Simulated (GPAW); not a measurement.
LiH (Fm-3m), treated twice.

The database entry behind the starting cell differs from later determinations by our own check (the deuteride, about 0.2 % short), so it need not match the best structure at ambient conditions.

```xyz
2
Lattice="0.0000 2.0368 2.0368 2.0368 0.0000 2.0368 2.0368 2.0368 0.0000" Properties=species:S:1:pos:R:3 pbc="T T T"
Li    0.0000    0.0000    0.0000
H     2.0367    2.0368    2.0368
```

The cell and positions come from the Crystallography Open Database and are kept as given unless a step says otherwise.

The first (GPAW, G0W0 on PBE, PAW, 8×8×8 mesh, 88 bands, screening to 175 eV, Godby-Needs plasmon pole) moved the gap on the mesh from 3.00 eV to 4.99 eV.

What gap does the second give (GPAW, G0W0 on PBE, PAW, 8×8×8 mesh, 88 bands, screening to 175 eV, multipole)?

4.97 eV, that is −0.02 eV from the first. These two treatments agree here; that need not hold for other pole counts or grids.

These stock PAW sets were not made for GW.

In the G0W0 run levels were corrected at 2 k points alone, so a gap called «on the mesh» is the least over those, and an edge elsewhere would be missed.

Measured cost of this study's runs, whether or not they are used above (GPAW, PBE, LiH, 2 atoms, k-mesh 8×8×8, cutoff 600 eV), all on 4 MPI ranks of Intel Xeon Platinum 8259CL at 2.50GHz (Skylake/Cascade Lake), shared host:

| run | bands | screening cutoff | frequencies | wall time |
| --- | --- | --- | --- | --- |
| states at fixed density | 98 | – | – | 8.1 s |
| G0W0 | 88 | 175 eV | plasmon pole | 2.7 min |
| G0W0 | 88 | 175 eV | – | 3.6 min |

Each time is that of one step. Some steps read the files of earlier runs, which need not all be listed here.

[Paths, hosts, dates, memory and timing lines, banners, echoed tables and standing remarks are left out of the program output.]

[Logs are printed without paths, hosts, clocks, repeated set-up lines and the standing remarks that a program may print on its own settings, such as how far it seeks lower states.]

[Runs of the session that timed out or met a known fault of the program may be left out.]

[Hosts, paths, dates, database ids (printed as entryN), source tags and the programs' standing remarks are cut or masked in the printed files.]
